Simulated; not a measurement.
**Charge state −1 of Se_N in AlN (P6_3mc)**

How does the lattice of AlN (P6_3mc) respond to Se_N at charge −1, and which states lie at the filling edge? The model is a cell of 72 host atoms with 1 N taken out and 1 Se put in.

Program: an electronic-structure code. Level of theory: plane-wave PAW DFT, r2SCAN; relaxation and single points of a defect supercell at fixed charge in a uniform background. Results are calculated unless marked as measured.

## Step 1: Set-up

The cell holds 72 atoms: 36 Al, 35 N and 1 Se. Cell: a = 9.320 Å, b = 9.320 Å, c = 9.956 Å, α = 90.0°, β = 90.0°, γ = 120.0°. It derives from AlN (space group P6_3mc). Nearest the centre at fractional (0.556, 0.444, 0.440): Se35 at 0.00 Å, Al26 at 1.89 Å, Al58 at 1.89 Å, Al34 at 1.89 Å, Al33 at 1.90 Å, N28 at 3.07 Å, N32 at 3.07 Å, N60 at 3.07 Å. The cell carries charge −1.

Coordinates:

```xyz
72
Lattice="9.3196 0.0000 0.0000 -4.6598 8.0710 0.0000 0.0000 0.0000 9.9565" Properties=species:S:1:pos:R:3 pbc="T T T"
Al    1.5533    0.8968    2.4852
Al    0.0000    1.7936    4.9743
N     1.5533    0.8968    4.3848
N     0.0000    1.7936    1.8957
Al    1.5533    0.8968    7.4634
Al    0.0000    1.7936    9.9525
N     1.5533    0.8968    9.3631
N     0.0000    1.7936    6.8739
Al    0.0000    3.5871    2.4852
Al   -1.5533    4.4839    4.9743
N     0.0000    3.5871    4.3848
N    -1.5533    4.4839    1.8957
Al    0.0000    3.5871    7.4634
Al   -1.5533    4.4839    9.9525
N     0.0000    3.5871    9.3631
N    -1.5533    4.4839    6.8739
Al   -1.5533    6.2774    2.4852
Al   -3.1065    7.1742    4.9743
N    -1.5533    6.2774    4.3848
N    -3.1065    7.1742    1.8957
Al   -1.5533    6.2774    7.4634
Al   -3.1065    7.1742    9.9525
N    -1.5533    6.2774    9.3631
N    -3.1065    7.1742    6.8739
Al    4.6598    0.8968    2.4852
Al    3.1065    1.7936    4.9743
N     4.6598    0.8968    4.3848
N     3.1065    1.7936    1.8957
Al    4.6598    0.8968    7.4634
Al    3.1065    1.7936    9.9525
N     4.6598    0.8968    9.3631
N     3.1065    1.7936    6.8739
Al    3.1065    3.5871    2.4852
Al    1.5533    4.4839    4.9743
Se    3.1065    3.5871    4.3848
N     1.5533    4.4839    1.8957
Al    3.1065    3.5871    7.4634
Al    1.5533    4.4839    9.9525
N     3.1065    3.5871    9.3631
N     1.5533    4.4839    6.8739
Al    1.5533    6.2774    2.4852
Al    0.0000    7.1742    4.9743
N     1.5533    6.2774    4.3848
N     0.0000    7.1742    1.8957
Al    1.5533    6.2774    7.4634
Al    0.0000    7.1742    9.9525
N     1.5533    6.2774    9.3631
N     0.0000    7.1742    6.8739
Al    7.7663    0.8968    2.4852
Al    6.2130    1.7936    4.9743
N     7.7663    0.8968    4.3848
N     6.2130    1.7936    1.8957
Al    7.7663    0.8968    7.4634
Al    6.2130    1.7936    9.9525
N     7.7663    0.8968    9.3631
N     6.2130    1.7936    6.8739
Al    6.2130    3.5871    2.4852
Al    4.6598    4.4839    4.9743
N     6.2130    3.5871    4.3848
N     4.6598    4.4839    1.8957
Al    6.2130    3.5871    7.4634
Al    4.6598    4.4839    9.9525
N     6.2130    3.5871    9.3631
N     4.6598    4.4839    6.8739
Al    4.6598    6.2774    2.4852
Al    3.1065    7.1742    4.9743
N     4.6598    6.2774    4.3848
N     3.1065    7.1742    1.8957
Al    4.6598    6.2774    7.4634
Al    3.1065    7.1742    9.9525
N     4.6598    6.2774    9.3631
N     3.1065    7.1742    6.8739
```

The host's dielectric constants go in as inputs: (4.49, 4.49, 4.72) for the electrons alone, (8.15, 8.15, 9.65) with the ions, computed on the host (DFPT, PBEsol, on the r2SCAN cell), and a cell off the functional's own equilibrium shifts the ionic part.

The cell's shortest repeat is 9.3 Å.

## Step 2: Relaxation, r2SCAN

Each atom starts 0.05 Å or so off its site in a random direction: a symmetric start keeps its symmetry, and would miss off-centre moves and Jahn–Teller distortions. Forces are taken at one point at (¼, ¼, ¼). The cell holds 1 electron more than the neutral one, with a uniform background that keeps it neutral on the whole.

qm1.relax/input.yaml

```yaml
crystal:
  lattice:
    - [9.31956554, 9.0e-08, 0.0]
    - [-4.65978284, 8.07098046, 0.0]
    - [0.0, 0.0, 9.95647772]
  atoms:
    - { symbol: Al, position: [0.22222222, 0.11111111, 0.24960167] }
    - { symbol: Al, position: [0.11111111, 0.22222222, 0.49960167] }
    - { symbol: "N", position: [0.22222222, 0.11111111, 0.44039833] }
    - { symbol: "N", position: [0.11111111, 0.22222222, 0.19039833] }
    - { symbol: Al, position: [0.22222222, 0.11111111, 0.74960167] }
    - { symbol: Al, position: [0.11111111, 0.22222222, 0.99960167] }
    - { symbol: "N", position: [0.22222222, 0.11111111, 0.94039833] }
    - { symbol: "N", position: [0.11111111, 0.22222222, 0.69039833] }
    - { symbol: Al, position: [0.22222222, 0.44444444, 0.24960167] }
    - { symbol: Al, position: [0.11111111, 0.55555556, 0.49960167] }
    - { symbol: "N", position: [0.22222222, 0.44444444, 0.44039833] }
    - { symbol: "N", position: [0.11111111, 0.55555556, 0.19039833] }
    - { symbol: Al, position: [0.22222222, 0.44444444, 0.74960167] }
    - { symbol: Al, position: [0.11111111, 0.55555556, 0.99960167] }
    - { symbol: "N", position: [0.22222222, 0.44444444, 0.94039833] }
    - { symbol: "N", position: [0.11111111, 0.55555556, 0.69039833] }
    - { symbol: Al, position: [0.22222222, 0.77777778, 0.24960167] }
    - { symbol: Al, position: [0.11111111, 0.88888889, 0.49960167] }
    - { symbol: "N", position: [0.22222222, 0.77777778, 0.44039833] }
    - { symbol: "N", position: [0.11111111, 0.88888889, 0.19039833] }
    - { symbol: Al, position: [0.22222222, 0.77777778, 0.74960167] }
    - { symbol: Al, position: [0.11111111, 0.88888889, 0.99960167] }
    - { symbol: "N", position: [0.22222222, 0.77777778, 0.94039833] }
    - { symbol: "N", position: [0.11111111, 0.88888889, 0.69039833] }
    - { symbol: Al, position: [0.55555556, 0.11111111, 0.24960167] }
    - { symbol: Al, position: [0.44444444, 0.22222222, 0.49960167] }
    - { symbol: "N", position: [0.55555556, 0.11111111, 0.44039833] }
    - { symbol: "N", position: [0.44444444, 0.22222222, 0.19039833] }
    - { symbol: Al, position: [0.55555556, 0.11111111, 0.74960167] }
    - { symbol: Al, position: [0.44444444, 0.22222222, 0.99960167] }
    - { symbol: "N", position: [0.55555556, 0.11111111, 0.94039833] }
    - { symbol: "N", position: [0.44444444, 0.22222222, 0.69039833] }
    - { symbol: Al, position: [0.55555556, 0.44444444, 0.24960167] }
    - { symbol: Al, position: [0.44444444, 0.55555556, 0.49960167] }
    - { symbol: Se, position: [0.55555556, 0.44444444, 0.44039833] }
    - { symbol: "N", position: [0.44444444, 0.55555556, 0.19039833] }
    - { symbol: Al, position: [0.55555556, 0.44444444, 0.74960167] }
    - { symbol: Al, position: [0.44444444, 0.55555556, 0.99960167] }
    - { symbol: "N", position: [0.55555556, 0.44444444, 0.94039833] }
    - { symbol: "N", position: [0.44444444, 0.55555556, 0.69039833] }
    - { symbol: Al, position: [0.55555556, 0.77777778, 0.24960167] }
    - { symbol: Al, position: [0.44444444, 0.88888889, 0.49960167] }
    - { symbol: "N", position: [0.55555556, 0.77777778, 0.44039833] }
    - { symbol: "N", position: [0.44444444, 0.88888889, 0.19039833] }
    - { symbol: Al, position: [0.55555556, 0.77777778, 0.74960167] }
    - { symbol: Al, position: [0.44444444, 0.88888889, 0.99960167] }
    - { symbol: "N", position: [0.55555556, 0.77777778, 0.94039833] }
    - { symbol: "N", position: [0.44444444, 0.88888889, 0.69039833] }
    - { symbol: Al, position: [0.88888889, 0.11111111, 0.24960167] }
    - { symbol: Al, position: [0.77777778, 0.22222222, 0.49960167] }
    - { symbol: "N", position: [0.88888889, 0.11111111, 0.44039833] }
    - { symbol: "N", position: [0.77777778, 0.22222222, 0.19039833] }
    - { symbol: Al, position: [0.88888889, 0.11111111, 0.74960167] }
    - { symbol: Al, position: [0.77777778, 0.22222222, 0.99960167] }
    - { symbol: "N", position: [0.88888889, 0.11111111, 0.94039833] }
    - { symbol: "N", position: [0.77777778, 0.22222222, 0.69039833] }
    - { symbol: Al, position: [0.88888889, 0.44444444, 0.24960167] }
    - { symbol: Al, position: [0.77777778, 0.55555556, 0.49960167] }
    - { symbol: "N", position: [0.88888889, 0.44444444, 0.44039833] }
    - { symbol: "N", position: [0.77777778, 0.55555556, 0.19039833] }
    - { symbol: Al, position: [0.88888889, 0.44444444, 0.74960167] }
    - { symbol: Al, position: [0.77777778, 0.55555556, 0.99960167] }
    - { symbol: "N", position: [0.88888889, 0.44444444, 0.94039833] }
    - { symbol: "N", position: [0.77777778, 0.55555556, 0.69039833] }
    - { symbol: Al, position: [0.88888889, 0.77777778, 0.24960167] }
    - { symbol: Al, position: [0.77777778, 0.88888889, 0.49960167] }
    - { symbol: "N", position: [0.88888889, 0.77777778, 0.44039833] }
    - { symbol: "N", position: [0.77777778, 0.88888889, 0.19039833] }
    - { symbol: Al, position: [0.88888889, 0.77777778, 0.74960167] }
    - { symbol: Al, position: [0.77777778, 0.88888889, 0.99960167] }
    - { symbol: "N", position: [0.88888889, 0.77777778, 0.94039833] }
    - { symbol: "N", position: [0.77777778, 0.88888889, 0.69039833] }
  host:
    repeats: [3, 3, 2]
    atoms:
      - { symbol: Al, position: [0.66666667, 0.33333333, 0.49920333] }
      - { symbol: Al, position: [0.33333333, 0.66666667, 0.99920333] }
      - { symbol: "N", position: [0.66666667, 0.33333333, 0.88079667] }
      - { symbol: "N", position: [0.33333333, 0.66666667, 0.38079667] }
total_charge: -1
basis:
  ecutwfc: 500
  xc_grid: 2
hamiltonian:
  xc: r2scan
  pseudopotentials: { kind: paw, paw: { folder: soft_1 } }
kpoints:
  mp_grid: { grid: [1, 1, 1], shift: [0.25, 0.25, 0.25] }
scf:
  occupations: { method: fixed }
  max_iter: 60
output:
  forces: true
  charged_corrections:
    epsilon: [4.49, 4.49, 4.72]
    static_epsilon: [8.15, 8.15, 9.65]
    defect_position: [0.555556, 0.444444, 0.440398]
relax:
  f_tol: 0.02
  max_steps: 80
  random_displacement: { amplitude: 0.05, seed: 4184 }
checkpoint:
  write: "../qm1.relax.run"
  compress: false
  write_wavefunctions: true
  write_every: 100000
```

Run with:

```sh
dft run input.yaml --threads 4 --pin off --max-ram 7536MiB --backend cpu --events-out ev --progress --plain --runs-dir out
```

Numbers of over 12 decimals in the logs are rounded to 6 here.

The log of the run:

```text
[... repeated set-up lines and file paths are left out, and long positions are rounded to six places ...]
Engine: dft, aarch64-unknown-linux-gnu
Pseudopotentials: kind: paw
Pseudopotential: Al, paw, valence charge 3, recommended cutoff 500 eV (meta_gga), soft_1/Al.paw
Pseudopotential: N, paw, valence charge 5, recommended cutoff 500 eV (meta_gga), soft_1/N.paw
Pseudopotential: Se, paw, valence charge 16, recommended cutoff 500 eV (meta_gga), soft_1/Se.paw
Functional definition: r2SCAN
  parameter k0 = 0.174
  parameter k1 = 0.065
  parameter a1 = 4.9479
  exchange = r2scan_x(k0 = k0, k1 = k1, a1 = a1)
  correlation = r2scan_c
Crystal: 72 atoms, lattice volume = 748.907 Å³
Basis set: ecut = 500 eV, 18913 PW (Γ), exchange–correlation on 144×144×150 points (8 copies of the dense FFT grid, shifted against one another)
Bands: 222, of which v1, the nominal top of the filled ones, is band 150 counted from 1 (149 counted from 0)
Symmetry: 1 space group operations
k-points: 1
Non-local potential: Al, projectors of the file, l = 0: 2, l = 1: 2, l = 2: 1
Non-local potential: N, projectors of the file, l = 0: 2, l = 1: 2, l = 2: 1
Non-local potential: Se, projectors of the file, l = 0: 2, l = 1: 2, l = 2: 3, l = 3: 1
PAW form: soft (Blöchl's): semilocal exchange-correlation on the pseudo side does not see the compensation charge
PAW frozen core: Al, regenerated for the run's functional (the file was generated under x = pbe(κ = 0.804, μ = 0.219515), c = pbe(β = 0.066725))
PAW frozen core: N, regenerated for the run's functional (the file was generated under x = pbe(κ = 0.804, μ = 0.219515), c = pbe(β = 0.066725))
PAW frozen core: Se, regenerated for the run's functional (the file was generated under x = pbe(κ = 0.804, μ = 0.219515), c = pbe(β = 0.066725))
PAW one-centre angular grid: Al, 302 points (default); XC on 160 Gauss nodes
PAW one-centre angular grid: N, 302 points (default); XC on 160 Gauss nodes
PAW one-centre angular grid: Se, 590 points (default); XC on 160 Gauss nodes
Initial density: superposition of atomic densities (chi_scale 0.1, normalization cell, long waves kept (reshape's long-wave potential 0.15 eV rms))
Initial wavefunctions: pseudopotential atomic-orbital guess
Functional: x = r2scan, c = r2scan; τ floored in thin density (d = 2e-4 eV/Å³)
SCF iter   1: F=—  HF=-38524.018411 eV  |F-HF|=—  |Δ(HF+E_count)|=         —  Δρ=1.29e-1  dr2=1.54e2  dr2_τ=1.85e1  ethr=3.10e-3  ⟨swp⟩=5.0  Hψ=758  notcnv=0  defer=67
preconditioner: auto → Resta (q_TF=auto, 2.342 Å⁻¹)  ε∞=3.3  [insulator: Δε(μ)=0.154 eV  Ē_g=15.176 eV  n_scr=162 (ndim 8)  ℏωp=23.1 eV  f_vac=0.000  ε∞_Penn≈3.3]
SCF iter   2: F=—  HF=-38487.755523 eV  |F-HF|=—  |Δ(HF+E_count)|=    3.63e1  Δρ=4.62e-2  dr2=1.10e1  dr2_τ=3.40e0  ethr=3.10e-3  ⟨swp⟩=4.0  Hψ=478  notcnv=0  defer=68
SCF iter   3: F=—  HF=-38491.133698 eV  |F-HF|=—  |Δ(HF+E_count)|=    3.38e0  Δρ=2.33e-2  dr2=2.69e0  dr2_τ=1.48e-1  ethr=3.10e-3  ⟨swp⟩=3.0  Hψ=343  notcnv=0  defer=68
SCF iter   4: F=—  HF=-38491.428339 eV  |F-HF|=—  |Δ(HF+E_count)|=   2.95e-1  Δρ=3.54e-3  dr2=1.59e-1  dr2_τ=6.89e-3  ethr=8.95e-4  ⟨swp⟩=3.0  Hψ=303  notcnv=0  defer=69
SCF iter   5: F=—  HF=-38491.416222 eV  |F-HF|=—  |Δ(HF+E_count)|=   1.21e-2  Δρ=1.54e-3  dr2=2.83e-2  dr2_τ=1.15e-3  ethr=5.29e-5  ⟨swp⟩=3.0  Hψ=308  notcnv=0  defer=70
SCF iter   6: F=—  HF=-38491.414915 eV  |F-HF|=—  |Δ(HF+E_count)|=   1.31e-3  Δρ=4.11e-4  dr2=1.40e-3  dr2_τ=7.36e-5  ethr=9.43e-6  ⟨swp⟩=3.0  Hψ=266  notcnv=0  defer=70
SCF iter   7: F=—  HF=-38491.414622 eV  |F-HF|=—  |Δ(HF+E_count)|=   2.93e-4  Δρ=1.50e-4  dr2=2.46e-4  dr2_τ=1.23e-5  ethr=4.66e-7  ⟨swp⟩=2.0  Hψ=374  notcnv=0  defer=70
SCF iter   8: F=—  HF=-38491.414634 eV  |F-HF|=—  |Δ(HF+E_count)|=   1.17e-5  Δρ=3.69e-5  dr2=1.18e-5  dr2_τ=6.81e-7  ethr=8.20e-8  ⟨swp⟩=2.0  Hψ=304  notcnv=0  defer=70
SCF iter   9: F=-38491.414634 eV  HF=-38491.414636 eV  |F-HF|=1.87e-6  |Δ(HF+E_count)|=   2.33e-6  Δρ=1.60e-5  dr2=2.88e-6  dr2_τ=2.25e-7  ethr=3.33e-9  ⟨swp⟩=5.0  Hψ=636  notcnv=0
SCF 1 converged in 9 iterations: F = -38491.414634 eV  dr2 = 2.88e-6
  greatest PAW one-centre occupation: 1.000 electrons in one spin orbital (limit 2), on the Se atom at site 34 (counted from 0), in its partial waves of l = 2
relax step   1: F+E_penalty+E_count = -38491.41463423 eV  Δ(F+E_penalty+E_count) = +0.000e0 eV  max|allowed force component| = 1.116e1 eV/Å  Δτ_max = 0.0000 Å  (9 SCF iters, dr2 threshold 1.00e-5 eV, accepted)
[...]
relax step   2: F+E_penalty+E_count = -38497.51766217 eV  Δ(F+E_penalty+E_count) = -6.103e0 eV  max|allowed force component| = 3.240e0 eV/Å  Δτ_max = 0.1949 Å  (9 SCF iters, dr2 threshold 1.00e-4 eV, accepted)
relax step   3: F+E_penalty+E_count = -38499.55341975 eV  Δ(F+E_penalty+E_count) = -2.036e0 eV  max|allowed force component| = 1.551e0 eV/Å  Δτ_max = 0.2000 Å  (21 SCF iters, dr2 threshold 1.00e-4 eV, accepted)
relax step   4: F+E_penalty+E_count = -38499.96609646 eV  Δ(F+E_penalty+E_count) = -4.127e-1 eV  max|allowed force component| = 1.619e0 eV/Å  Δτ_max = 0.2000 Å  (7 SCF iters, dr2 threshold 1.00e-4 eV, accepted)
[...]
relax step   9: F+E_penalty+E_count = -38501.02731393 eV  Δ(F+E_penalty+E_count) = +8.768e-3 eV  max|allowed force component| = 1.903e0 eV/Å  Δτ_max = 0.1194 Å  (6 SCF iters, dr2 threshold 1.00e-4 eV, rejected (line search))
relax step  10: F+E_penalty+E_count = -38501.28993055 eV  Δ(F+E_penalty+E_count) = -2.538e-1 eV  max|allowed force component| = 5.021e-1 eV/Å  Δτ_max = 0.0579 Å  (8 SCF iters, accepted)
relax step  11: F+E_penalty+E_count = -38501.11606255 eV  Δ(F+E_penalty+E_count) = +1.739e-1 eV  max|allowed force component| = 1.245e0 eV/Å  Δτ_max = 0.1000 Å  (6 SCF iters, dr2 threshold 6.35e-5 eV, rejected (line search))
relax step  12: F+E_penalty+E_count = -38501.33901145 eV  Δ(F+E_penalty+E_count) = -4.908e-2 eV  max|allowed force component| = 1.095e-1 eV/Å  Δτ_max = 0.0484 Å  (7 SCF iters, accepted)
relax step  13: F+E_penalty+E_count = -38501.34196274 eV  Δ(F+E_penalty+E_count) = -2.951e-3 eV  max|allowed force component| = 4.270e-2 eV/Å  Δτ_max = 0.0121 Å  (5 SCF iters, dr2 threshold 7.49e-7 eV, accepted)
[...]
relax step  14: F+E_penalty+E_count = -38501.34235895 eV  Δ(F+E_penalty+E_count) = -3.962e-4 eV  max|allowed force component| = 1.665e-2 eV/Å  Δτ_max = 0.0046 Å  (5 SCF iters, accepted)
NSCF: frozen V_eff on 1 k-points
the band table was solved once a step of the walk had ended and its energy, with any forces and stress, was formed, with the checks that follow a solve (1153 applications of the Hamiltonian). They found nothing against the state; [...]
iter 1 solved again at ethr=7.91e-12 eV; its pass at ethr=3.10e-3 eV (dr2=2.37e-8 eV) is discarded
SCF iter   1: F=—  HF=-38501.342359 eV  |F-HF|=—  |Δ(HF+E_count)|=         —  Δρ=1.67e-6  dr2=2.37e-8  dr2_τ=2.92e-9  ethr=7.91e-12  ⟨swp⟩=1.0  Hψ=619  notcnv=0
SCF iter   2: F=-38501.342359 eV  HF=-38501.342359 eV  |F-HF|=1.85e-9  |Δ(HF+E_count)|=  7.28e-12  Δρ=8.76e-7  dr2=6.56e-9  dr2_τ=2.93e-10  ethr=7.91e-12  ⟨swp⟩=3.0  Hψ=446  notcnv=0
SCF 15 converged in 2 iterations: F = -38501.342359 eV  dr2 = 6.56e-9
NSCF: frozen V_eff on 1 k-points
the band table was solved once a step of the walk had ended and its energy, with any forces and stress, was formed, with the checks that follow a solve (786 applications of the Hamiltonian). They found nothing against the state; [...]
SCF converged after 2 iterations
Free energy (F): -38501.342359 eV
Harris-Foulkes:  -38501.342359 eV  (|F-HF|=1.85e-9)
Internal energy: -38501.342359 eV  (E = F + TS)
E sigma→0 (E₀):  -38501.342359 eV
Fermi energy:    11.345640 eV
--- Per-component energies (eV) ---
  E_band       = 101.823393
  E_kinetic    = 5707.885109
  E_local      = -10371.888135  (includes V_loc(G=0)·N_el)
  E_nonlocal   = 1189.095569
  E_hartree    = 4351.731790
  E_xc         = -3509.832003
  E_vxc        = -4287.319425  (∫ρ·V_xc dr)
  E_paw        = -23794.563789  (= ΣΔE_a)
  E_vpaw       = -1066.929655  (= ΣTr[D̂ρ^β])
  E_aug_tail   = 0.000276  (compensation charges beyond the density's cutoff)
  E_vtau       = 227.515784  (kinetic-family band-sum trace: ∫τ·v_τ [+ j·A + Jᵃ·Aᵃ] dr)
  E_ewald      = -12068.807758
  E_core_change = -4.963420  (= ΣΔE_core)
  E_smearing   = -0.000000  (= −TS)
  E_closure    = 0.000000  (closes the sum)
  E_deformation_potential = -17.524995  (in the stress; not in F)
  Σ components = -38501.342359   (vs F -38501.342359, Δ=0.00e0)
--- Forces (eV/Å), atoms counted from 1 ---
  atom   1  Al     0.00089492     0.00048285     0.00228548
  atom   2  Al    -0.00102996    -0.00071849    -0.00113158
  [... 23 atoms left out ...]
  atom  26  Al    -0.00032552    -0.00450211     0.00037022
  [... 1 atom left out ...]
  atom  28  N     -0.00065042    -0.00131082     0.00171847
  [... 3 atoms left out ...]
  atom  32  N     -0.00139630     0.00285615     0.00254676
  atom  33  Al    -0.00201579    -0.00156075    -0.01133120
  atom  34  Al    -0.00323215     0.00358785     0.00130318
  atom  35  Se     0.00305939     0.00644465     0.01096874
  [... 4 atoms left out ...]
  atom  40  N      0.00333741    -0.00228853     0.00271560
  [... 17 atoms left out ...]
  atom  58  Al    -0.01405086    -0.01140105    -0.00822031
  [... 1 atom left out ...]
  atom  60  N      0.00170532     0.00269300     0.00477183
  [... 3 atoms left out ...]
  atom  64  N     -0.00168815     0.00100316     0.00667790
  [... 8 atoms left out ...]
  max |Σ_I F_I| component: 1.83e-2 eV/Å
--- Charged-cell corrections in eV (Makov–Payne, q = -1.000 e, ε = [8.150, 8.150, 9.650]) ---
  F (periodic)     = -38501.342359  (uncorrected; the corrections below are reported, never added to it)
  E_corr1          = +0.262777  (monopole, q²α_M/2ε̄L, of the cell on which ε is isotropic)
  F Makov-Payne    = -38501.079581  (F + E_corr1; no measured alignment; for a localised charge, not one spread in a band: unchecked)
  no potential alignment in this run, which stands beside a crystal: run the host's input off dft write-host-input, and read the two finished runs by dft place-levels (neither reads a slab, a wire or a sheet, whose cell leaves a vacuum)
--- Band table (eV) ---
  k-point 0: bands = ["-39.2061", "-39.2026", "-39.1914", "-39.1900", [... 214 left out ...] "18.1348", "18.1731", "18.2231", "18.3744"]
--- Relaxed structure (14 steps of the walk, 12 accepted, 0 SCFs on fresh bases) ---
  F+E_penalty+E_count = -38501.34235895 eV   max|allowed force component| = 1.665e-2 eV/Å
  atoms:
    - { symbol: Al, position: [0.219483, 0.106785, 0.252462] }
    - { symbol: Al, position: [0.109469, 0.221550, 0.498737] }
    [... 23 atoms left out ...]
    - { symbol: Al, position: [0.420990, 0.182925, 0.510581] }
    [... 1 atom left out ...]
    - { symbol: N, position: [0.440566, 0.215721, 0.183843] }
    [... 3 atoms left out ...]
    - { symbol: N, position: [0.441944, 0.217963, 0.696524] }
    - { symbol: Al, position: [0.555731, 0.444613, 0.207600] }
    - { symbol: Al, position: [0.421405, 0.572235, 0.510597] }
    - { symbol: Se, position: [0.567666, 0.451117, 0.439958] }
    [... 4 atoms left out ...]
    - { symbol: N, position: [0.441883, 0.557066, 0.696500] }
    [... 17 atoms left out ...]
    - { symbol: Al, position: [0.847408, 0.590580, 0.518466] }
    [... 1 atom left out ...]
    - { symbol: N, position: [0.782429, 0.557759, 0.177383] }
    [... 3 atoms left out ...]
    - { symbol: N, position: [0.775667, 0.554482, 0.705303] }
    [... 8 atoms left out ...]
```

The job ended after 3.2 min (4 threads of Arm Neoverse V1, shared host; peak memory 1.7 GiB).

(Continued in part 2 of 2.)

[Logs are printed without paths, hosts, clocks, repeated set-up lines and the standing remarks that a program may print on its own settings, such as how far it seeks lower states.]

[Hosts, paths, dates, database ids (printed as entryN), source tags and the programs' standing remarks are cut or masked in the printed files.]

[A defect's name tells the site on which it was built; relaxed atoms can leave that site.]

[For some hosts the program warned that the k-mesh of the response run may be too coarse for force constants and the static dielectric constant; such warnings are not shown here.]
